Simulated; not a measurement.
## Na2WO4 (Fd-3m): heat capacity C_V against temperature, fitted and tested on a withheld row

System: Na2WO4 (Fd-3m), 4 Na, 2 W and 8 O in the cell. Cell as run: a = 6.441, b = 6.441, c = 6.441 Å, angles 60.0, 60.0, 60.0°, 14 atoms. From the study “Lattice dynamics of Na2WO4 (Fd-3m)”.

Method: DFT PBEsol, scalar-relativistic, plane waves, PAW; PAW set soft_1. Settings shared by all rows: cutoff 420 eV, 4×4×4 k-mesh, 2×2×2 q-mesh, fixed occupations, PAW set soft 1. The program's warnings: phonon interpolation lacks quadrupole term. Without the field, the optical modes at Γ span 89 to 925 cm⁻¹. Spin-orbit coupling is left out, which can matter for the heavy elements here. These are harmonic frequencies at zero temperature: anharmonic shifts, linewidths and thermal expansion are left out.

Harmonic thermodynamic functions per atom, from the density of states. Interpolated from a 2×2×2 q mesh.

Computed values, one withheld:

```tsv
temperature (K)	heat capacity C_V (J/mol-atom/K)
0	0.00
50	4.10
100	10.34
200	16.75
300	19.68
400	21.38
500	?
600	23.08
700	23.52
800	23.82
900	24.04
1000	24.20
```

Q: Choose a law, fit it, and give the withheld heat capacity C_V (temperature = 500 K).

**Law.** At high temperature the harmonic heat capacity approaches 3R as C_V = 3R (1 − Θ²/20T² + b/T⁴), a parabola in 1/T², with Θ the second-moment Debye temperature. Only rows above 0.85 × 3R are used. In symbols, C_V = c0 + c1 w + c2 w², w = 10⁴/T², with heat capacity C_V in J/mol-atom/K.

**Fit.** Least squares on 6 rows gives c0 = 24.9017, c1 = -73.1356 and c2 = 268.678.

```tsv
temperature (K)	w	computed	fit	computed − fit
400	0.0625	21.38	21.380	0.000
600	0.027778	23.08	23.077	0.003
700	0.020408	23.52	23.521	-0.001
800	0.015625	23.82	23.825	-0.005
900	0.012346	24.04	24.040	0.000
1000	0.01	24.20	24.197	0.003
```

The intercept, 24.9, stands against 3R = 24.94 J/(mol K). From the linear term, Θ = √(−20 × 10⁴ c1 / c0) = 766 K.

**Prediction.** At temperature = 500 K, w = 0.04, so the law predicts 22.406 J/mol-atom/K. The computed value is 22.41 J/mol-atom/K, within one unit of its last digit of the prediction. The row lies between fitted rows, so this is an interpolation. The miss is of the size of the rounding of the printed values.

Run time: 4.5 s on 1 × NVIDIA GB200 with 16 threads of Arm Neoverse V2, shared host (DFPT phonons, PBEsol, Na2WO4, 14 atoms, k-mesh 4×4×4, cutoff 420 eV, q-mesh 2×2×2).

[Logs are printed without paths, hosts, clocks, repeated set-up lines and the standing remarks that a program may print on its own settings, such as how far it seeks lower states.]

[Hosts, paths, dates, database ids (printed as entryN), source tags and the programs' standing remarks are cut or masked in the printed files.]
